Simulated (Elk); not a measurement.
**SrFeO3: spin-resolved bands and density of states**

Aim: the bands and densities of states of SrFeO3 in the lowest state of several starts.

Program: Elk 11.2.3 (patched build). Level of theory: PBE; all-electron APW+lo, Dirac cores, scalar-relativistic bands. Results are calculated unless marked as measured.

### 1. The starting structure

It takes space group Pm-3m (No. 221, cubic). Conventional cell: a = 3.829 Å, b = 3.829 Å, c = 3.829 Å, α = 90.00°, β = 90.00°, γ = 90.00°. Nearest to Sr lie 12 O at 2.71 Å. Nearest to Fe lie 6 O at 1.91 Å. Nearest to O lie 2 Fe at 1.91 Å and 4 Sr at 2.71 Å. Farther neighbours and most contacts between anions are not listed.

Structure file:

```cif
data_structure
_symmetry_space_group_name_H-M 'P 1'
_symmetry_Int_Tables_number 1
_cell_length_a 3.8288
_cell_length_b 3.8288
_cell_length_c 3.8288
_cell_angle_alpha 90.000
_cell_angle_beta 90.000
_cell_angle_gamma 90.000
_cell_volume 56.13
loop_
_atom_site_label
_atom_site_type_symbol
_atom_site_fract_x
_atom_site_fract_y
_atom_site_fract_z
_atom_site_occupancy
Sr1 Sr 0.00000 0.00000 0.00000 1
Fe2 Fe 0.50000 0.50000 0.50000 1
O3 O 0.00000 0.50000 0.50000 1
O4 O 0.50000 0.00000 0.50000 1
O5 O 0.50000 0.50000 0.00000 1
```

The cell comes from a database of computed structures and need not be the stable phase.

### 2. The magnetic state

Bands and densities of states are read from a converged potential, so the magnetic state comes first.

This is the lowest of the starts that converged (ferro +).

The last three numbers of an atom's line are a seed field in its sphere. It points against the wanted moment and shrinks by the factor reducebf each loop.

File elk.in:

```
tasks
  0

xctype
  20

reducebf
  0.6

epsengy
  1e-05

maxscl
  100

rgkmax
  7.0

nempty
  12

swidth
  0.003

lmaxi
  3

spinpol
  .true.

sppath
  './'

avec
  7.23540945153 0.00000000000 0.00000000000
  0.00000000000 7.23540945153 0.00000000000
  0.00000000000 0.00000000000 7.23540945153

atoms
  3
  'Sr.in'
  1
  0.0000000000 0.0000000000 0.0000000000   0.000000 0.000000 0.000000
  'Fe.in'
  1
  0.5000000000 0.5000000000 0.5000000000   0.000000 0.000000 -0.600000
  'O.in'
  3
  0.0000000000 0.5000000000 0.5000000000   0.000000 0.000000 0.000000
  0.5000000000 0.0000000000 0.5000000000   0.000000 0.000000 0.000000
  0.5000000000 0.5000000000 0.0000000000   0.000000 0.000000 0.000000

ngridk
  6 6 6
```

Started as:

```console
$ OMP_NUM_THREADS=2 elk
```

Numbers of over 12 decimals in the logs are rounded to 6 here.

What it wrote:

```text
┌─────────────────────────┐
│ Elk code version 11.2.3 │
└─────────────────────────┘

All units are atomic (Hartree, Bohr, etc.)

┌─────────────────────────────────────────────────┐
│ Ground-state run starting from atomic densities │
└─────────────────────────────────────────────────┘

Lattice vectors :
   7.235409452       0.000000000       0.000000000
   0.000000000       7.235409452       0.000000000
   0.000000000       0.000000000       7.235409452

Species : 1 (Sr)
 parameters loaded from : Sr.in
 name : strontium
 nuclear charge    :   -38.00000000
 electronic charge :    38.00000000
 atomic mass :    159721.4892
 muffin-tin radius :    2.600000000
 number of radial points in muffin-tin :   1193
 inner part over the whole radius :   0.9909106339E-02
 number on inner part of muffin-tin    :    847
 approximate nuclear radius :   0.8067967193E-04
 number of mesh points to nuclear radius :    415
 atomic positions (lattice), magnetic fields (Cartesian) :
  1 :   0.00000000  0.00000000  0.00000000    0.00000000  0.00000000  0.00000000

Species : 2 (Fe)
 parameters loaded from : Fe.in
 name : iron
 nuclear charge    :   -26.00000000
 electronic charge :    26.00000000
 atomic mass :    101799.2075
 muffin-tin radius :    2.038688415
 number of radial points in muffin-tin :    993
 inner part over the whole radius :   0.9910363824E-02
 number on inner part of muffin-tin    :    697
 approximate nuclear radius :   0.7160107270E-04
 number of mesh points to nuclear radius :    335
 atomic positions (lattice), magnetic fields (Cartesian) :
  1 :   0.50000000  0.50000000  0.50000000    0.00000000  0.00000000 -0.60000000

Species : 3 (O)
 parameters loaded from : O.in
 name : oxygen
 nuclear charge    :   -8.000000000
 electronic charge :    8.000000000
 atomic mass :    29165.12205
 muffin-tin radius :    1.529016311
 number of radial points in muffin-tin :    593
 inner part over the whole radius :   0.9975473927E-02
 number on inner part of muffin-tin    :    406
 approximate nuclear radius :   0.5115538663E-04
 number of mesh points to nuclear radius :    175
 atomic positions (lattice), magnetic fields (Cartesian) :
  1 :   0.00000000  0.50000000  0.50000000    0.00000000  0.00000000  0.00000000
  2 :   0.50000000  0.00000000  0.50000000    0.00000000  0.00000000  0.00000000
  3 :   0.50000000  0.50000000  0.00000000    0.00000000  0.00000000  0.00000000

Total number of atoms per unit cell :    5
Total muffin-tin volume :    154.0357206
 ratio of muffin-tin to unit cell volume :   0.4066606083

Spin treatment :
 spin-polarised
 global magnetic field (Cartesian) :    0.000000000       0.000000000       0.000000000
 collinear magnetisation in z-direction

Number of Bravais lattice symmetries :   48
Number of crystal symmetries         :   48
Crystal has inversion symmetry
Real symmetric eigensolver will be used

k-point grid :      6     6     6
k-point offset :    0.000000000       0.000000000       0.000000000
k-point set is reduced with full crystal symmetry group
Total number of k-points :       20

Muffin-tin radius times maximum |G+k| :    7.000000000
 using average radius
Maximum |G+k| for APW functions       :    3.793734710
Maximum (1/2)|G+k|²                   :    7.196211524
Maximum |G| for potential and density :    12.00000000
Constant for pseudocharge density :    8
 order of it for each species :   15  15  15
 order of it for pair densities of each species (exact exchange by exxq0 0: 15) :   15  12   5
Radial integration step length :    1

G-vector grid sizes :     28    28    28
Number of G-vectors :    11067

Maximum angular momentum used for
 APW functions            :    8
 outer part of muffin-tin :    6
 inner part of muffin-tin :    3

Number of empty states         :     60
Total number of valence states :    166
Total number of core states    :     44

Third-order local-orbitals added for an l without core states : T
Total number of local-orbitals :     55

Exchange-correlation functional :     20     0     0
 Perdew-Burke-Ernzerhof, Phys. Rev. Lett. 77, 3865 (1996)
 gradient requirement :    1
 generalised gradient approximation (GGA)

Smearing type :    3
 Fermi-Dirac
Smearing width :   0.3000000000E-02
Effective electronic temperature (K) :    947.3250744

Mixing type :    3
 Broyden mixing, J. Phys. A: Math. Gen. 17, L317 (1984)

Kohn-Sham potential initialised from atomic data

┌──────────────────────────────┐
│ Self-consistent loop started │
└──────────────────────────────┘

┌─────────────────┐
│ Loop number : 1 │
└─────────────────┘

Energies :
 Fermi                       :     0.172789
 sum of occupied eigenvalues :     -2727.6993009695
 electron kinetic            :      4785.9716465139
 core electron kinetic       :      4553.6182051162
 Coulomb                     :     -9278.2985813341
 Coulomb potential           :     -7274.7581751598
 nuclear-nuclear             :     -659.97597515106
 electron-nuclear            :     -9977.5458923637
 Hartree                     :      1359.2232861807
 Madelung                    :     -5640.9194937542
 xc potential                :     -238.73517559406
 xc effective B-field        :    -0.240853
 external B-field            :      0.000000
 exchange                    :     -182.89756459114
 correlation                 :     -3.907298
 electron entropic           :    -0.12658919295658E-02
 total energy                :     -4679.1330637430
 (external B-field energy excluded from total)

Density of states at Fermi energy :    44.11540069
 (states/Hartree/unit cell)

Estimated indirect band gap :   0.7445137872E-02
 from k-point 4 to k-point 14
Estimated direct band gap   :   0.1097827225E-01
 at k-point 3

Charges :
 core                        :    44.00000000
 valence                     :    44.00000000
 interstitial                :    6.903677129
 muffin-tins (core leakage)
  species : 1 (Sr)
   atom 1                    :    35.92256466     (  0.2927481962E-04)
  species : 2 (Fe)
   atom 1                    :    22.94113903     ( -0.2164174013E-06)
  species : 3 (O)
   atom 1                    :    7.410873061     ( -0.9383291477E-08)
   atom 2                    :    7.410873061     ( -0.9383291477E-08)
   atom 3                    :    7.410873061     ( -0.9383291477E-08)
 total in muffin-tins        :    81.09632287
 total calculated charge     :    87.99951140
 total charge                :    88.00000000
 error                       :   0.4886019411E-03

Moments :
 interstitial                :   0.2171184175
 muffin-tins
  species : 1 (Sr)
   atom 1                    :   0.6741877263E-02
  species : 2 (Fe)
   atom 1                    :    3.268099061
  species : 3 (O)
   atom 1                    :   0.5812041627E-01
   atom 2                    :   0.5812041627E-01
   atom 3                    :   0.5812041627E-01
 total in muffin-tins        :    3.449202187
 total moment                :    3.666320605

[... earlier loops left out ...]

┌──────────────────┐
│ Loop number : 21 │
└──────────────────┘

Energies :
 Fermi                       :     0.265297
 sum of occupied eigenvalues :     -2717.4112844564
 electron kinetic            :      4790.8108928088
 core electron kinetic       :      4552.9941860017
 Coulomb                     :     -9282.4997099900
 Coulomb potential           :     -7265.4612745834
 nuclear-nuclear             :     -659.97597515106
 electron-nuclear            :     -9995.0824700251
 Hartree                     :      1372.5587351862
 Madelung                    :     -5649.7690726983
 xc potential                :     -242.58845106301
 xc effective B-field        :    -0.172453
 external B-field            :      0.000000
 exchange                    :     -182.92475221490
 correlation                 :     -3.934631
 electron entropic           :    -0.16302244511370E-02
 total energy                :     -4678.5498308397
 (external B-field energy excluded from total)

Density of states at Fermi energy :    58.67928545
 (states/Hartree/unit cell)

Estimated indirect band gap :   0.4802866005E-03
 from k-point 2 to k-point 5
Estimated direct band gap   :   0.1190576164E-02
 at k-point 5

Charges :
 core                        :    44.00000000
 valence                     :    44.00000000
 interstitial                :    7.159150246
 muffin-tins (core leakage)
  species : 1 (Sr)
   atom 1                    :    36.02683672     (  0.2838803968E-04)
  species : 2 (Fe)
   atom 1                    :    24.06110105     ( -0.2164208421E-06)
  species : 3 (O)
   atom 1                    :    6.917637328     ( -0.3047984976E-08)
   atom 2                    :    6.917637328     ( -0.3047984976E-08)
   atom 3                    :    6.917637328     ( -0.3047984976E-08)
 total in muffin-tins        :    80.84084975
 total calculated charge     :    87.99966063
 total charge                :    88.00000000
 error                       :   0.3393691164E-03

Moments :
 interstitial                :   0.1626682848
 muffin-tins
  species : 1 (Sr)
   atom 1                    :   0.1274784101E-01
  species : 2 (Fe)
   atom 1                    :    2.768129606
  species : 3 (O)
   atom 1                    :   0.1406977330
   atom 2                    :   0.1406977330
   atom 3                    :   0.1406977330
 total in muffin-tins        :    3.202970646
 total moment                :    3.365638931

┌──────────────────────────────┐
│ Self-consistent loop stopped │
└──────────────────────────────┘

Wrote STATE.OUT
```

Elapsed: 2.3 min, on 2 threads of AMD EPYC 7R43, shared host; peak memory 0.24 GiB; 4.5 min of CPU time.

Spin moment in the muffin-tin sphere by atom:

```csv
atom,spin moment in the muffin-tin sphere (μB)
Sr1,0.01
Fe2,2.77
O3,0.14
O4,0.14
O5,0.14
```

Numbers from this step:

| Property | Result |
| --- | --- |
| density of states at the Fermi level | 2.156 states/eV/cell |
| moment between the spheres | 0.1627 μB |
| magnetization | 3.366 μB |
| final state | ferromagnetic |

### 3. Levels along a path and on the mesh

The potential is kept. Point names follow a standard table for this cell's lattice and can differ from other conventions. The density of states is interpolated from the levels on the mesh (so its value at the Fermi level can differ from the smeared one of the ground-state run), and the bands are solved anew along a path of special points.

elk.in, as its differences from that of step 2:

```diff
@@ -1,3 +1,7 @@
 tasks
-  0
+  10
+  20
+  15
+  33
+  73
 
@@ -45,3 +49,3 @@
   1
-  0.5000000000 0.5000000000 0.5000000000   0.000000 0.000000 -0.600000
+  0.5000000000 0.5000000000 0.5000000000   0.000000 0.000000 -0.000600
   'O.in'
@@ -54 +58,22 @@
   6 6 6
+
+wplot
+  300 60 1
+  -0.35000 0.25000
+
+plot1d
+  7 84
+  0.00000000 0.00000000 0.00000000
+  0.00000000 0.50000000 0.00000000
+  0.50000000 0.50000000 0.00000000
+  0.00000000 0.00000000 0.00000000
+  0.50000000 0.50000000 0.50000000
+  0.00000000 0.50000000 0.00000000
+  0.50000000 0.50000000 0.50000000
+
+plot3d
+  0 0 0
+  1 0 0
+  0 1 0
+  0 0 1
+  20 20 20
```

Started as:

```console
$ OMP_NUM_THREADS=2 elk
```

What it wrote:

```text
┌─────────────────────────────────┐
│ Elk code version 11.2.3 started │
└─────────────────────────────────┘

Info(readinput): the functional depends on the density's gradient
 muffin-tin radial points multiplied by    2.00000
 (not where nrmtscf is given)

┌───────────────────┐
│ Current task : 10 │
└───────────────────┘
Info(checkmt): changed muffin-tin radius of species 2 (Fe) from   2.4000 to   2.0387
Info(checkmt): changed muffin-tin radius of species 3 (O) from   1.8000 to   1.5290

Info(writedos):
 Total density of states written to TDOS.OUT

 Partial density of states written to PDOS_Sss_Aaaaa.OUT
 for all species and atoms

 Spin-quantisation axis :    0.000000000       0.000000000       1.000000000

 Eigenvalues of a random matrix symmetrised with the site
 symmetries in the Yₗₘ basis written to ELMIREP.OUT for all
 species and atoms. Degenerate eigenvalues correspond to
 irreducible representations of each site symmetry group

 Interstitial density of states written to IDOS.OUT

 Fermi energy is at zero in plots

 DOS units are states/Hartree/unit cell

┌───────────────────┐
│ Current task : 20 │
└───────────────────┘

Info(bandstr):
 Band structure plot written to BAND.OUT

 Fermi energy is at zero in plot

 Vertex location lines written to BANDLINES.OUT

┌───────────────────┐
│ Current task : 15 │
└───────────────────┘

Info(writelsj):
 muffin-tin L, S and J expectation values written to LSJ.OUT

┌───────────────────┐
│ Current task : 33 │
└───────────────────┘

Info(rhoplot): 3D density plot written to RHO3D.OUT

┌───────────────────┐
│ Current task : 73 │
└───────────────────┘

Info(vecplot):
 3D magnetisation density written to MAG3D.OUT

┌──────────────────┐
│ Elk code stopped │
└──────────────────┘
```

Run time: 2.3 min. Hardware: 2 threads; peak memory 0.38 GiB.

The electronic bands at the labelled points (eV, zero at the Fermi level; # counts the bands kept):

```csv
point,up #11,up #12,up #13,up #14,down #10,down #11,down #12,down #13
Γ,-2.10,-1.34,-1.34,-1.34,-0.72,-0.71,-0.71,0.43
0.45 of the way,-1.88,-1.23,-1.23,-0.29,-0.69,0.30,0.30,0.44
X,-1.84,-0.97,-0.97,0.53,-0.65,0.44,1.02,1.02
0.55 of the way,-1.14,-1.11,-1.05,1.86,0.44,0.96,0.96,1.16
M,-1.25,-0.97,-0.97,2.74,0.93,0.93,1.07,1.29
halfway,-1.55,-1.27,-1.14,0.94,0.34,0.41,0.51,1.04
Γ,-2.10,-1.34,-1.34,-1.34,-0.72,-0.71,-0.71,0.43
halfway,-1.60,-1.53,0.89,0.89,0.50,0.63,0.63,2.59
R,-0.89,-0.89,2.74,2.75,1.30,1.30,1.30,4.36
halfway,-1.27,-0.99,0.81,1.92,0.66,0.98,1.06,2.54
X,-1.84,-0.97,-0.97,0.53,-0.65,0.44,1.02,1.02
0.47 of the way,-1.27,-0.99,0.61,1.82,0.58,0.96,1.05,2.36
R,-0.89,-0.89,2.74,2.75,1.30,1.30,1.30,4.36
```

The density of states has structure finer than the step of the table below, so its rows give means over 0.5 eV, whole bins alone (the curve runs from -9.52 to 6.75 eV). Peaks (eV: height): up -4.95: 3.98, -2.39: 3.64, -1.31: 5.95; down -5.88: 1.12, -4.57: 3.68, -1.80: 3.67, 0.93: 5.35; Sr1 p up -5.33: 0.0538, -2.39: 0.054, -1.31: 0.0403; Sr1 p down -4.57: 0.0565, -4.24: 0.0414, -1.80: 0.0398, 0.98: 0.0129; Fe2 d up -6.20: 0.758, -4.95: 1.54, -3.76: 0.909, -1.31: 1.93.

The density of states by energy, zero at the Fermi level; means over each step; 7 of 8 lines; values in states/eV/cell:

```csv
energy (eV),up,down,Sr1 p up,Sr1 p down,Fe2 d up,Fe2 d down,O3 p up
-7.5,7.7e-5,0,0,0,0,0,1.3e-5
-7.0,0.329,0.0143,5.3e-5,0,0.0617,1.5e-4,0.0468
-6.5,1.57,0.351,0.00187,8.0e-5,0.491,0.0206,0.204
-6.0,1.62,1.02,0.00658,6.0e-4,0.619,0.129,0.190
-5.5,2.13,0.795,0.0305,0.00222,0.706,0.180,0.246
-5.0,3.46,2.21,0.0468,0.0121,1.28,0.508,0.384
-4.5,1.48,2.61,0.00926,0.0348,0.643,0.296,0.147
-4.0,1.12,1.58,0.00149,0.0379,0.589,0.266,0.0963
-3.5,0.301,1.52,8.4e-5,0.0245,0.204,0.292,0.0158
-3.0,0.421,1.17,0.00400,0.0114,0.0391,0.189,0.0750
-2.5,2.53,0.734,0.0330,0.00484,0.377,0.0678,0.446
-2.0,2.62,2.29,0.0170,0.0279,0.601,0.157,0.434
-1.5,4.40,2.38,0.0264,0.0172,1.45,0.103,0.675
-1.0,2.68,1.08,0.0134,0.00195,0.769,0.0141,0.451
-0.5,0.544,0.449,9.4e-4,2.1e-4,0.269,0.147,0.0595
0.0,0.493,0.905,4.4e-4,0.00109,0.238,0.638,0.0581
0.5,0.431,1.92,2.3e-4,0.00305,0.209,1.38,0.0512
1.0,0.511,3.61,1.4e-4,0.00943,0.250,2.65,0.0612
1.5,0.483,0.737,7.1e-5,3.3e-4,0.233,0.543,0.0625
2.0,0.561,0.516,0,1.0e-4,0.268,0.358,0.0801
2.5,0.316,0.507,0,1.0e-4,0.150,0.335,0.0465
3.0,0.00445,0.543,0,2.1e-5,0.00212,0.346,5.9e-4
3.5,0,0.592,0,0,0,0.366,0
4.0,0,0.445,0,0,0,0.270,0
4.5,0,0.0385,0,0,0,0.0232,0
5.0,0,0,0,0,0,0,0
5.5,0,0,0,0,0,0,0
6.0,0.0106,0.00333,4.6e-6,0,0,0,5.6e-5
```

### 4. What came out

```
state          : ferromagnetic
largest moment : 2.77 μB
```

**Reading.** Right at the Fermi level (the table gives means over its steps) the density of states is 0.52 states/eV a cell for spin up and 1.0 for spin down. Within the window shown, the centres of the Fe2 d states of the two spins lie 2.9 eV apart, a rough measure of the splitting of the spins. The state is the lowest of the starts that converged; no opposed start was among them. These are Kohn–Sham levels without spin–orbit coupling. With a GGA and lmaxo under 10 this build's totals carry angular errors that reach some ten meV an atom in oxides, so smaller differences are in doubt.

[Logs and program files are shortened in this print: banners, set-up blocks, solver, clock and traceback lines can be left out without a mark of their own.]

[Logs are printed without paths, hosts, clocks, repeated set-up lines and the standing remarks that a program may print on its own settings, such as how far it seeks lower states.]

[Hosts, paths, dates, database ids (printed as entryN), source tags and the programs' standing remarks are cut or masked in the printed files.]

[Where a cell is said to come from a database of computed structures, the database is the Materials Project.]
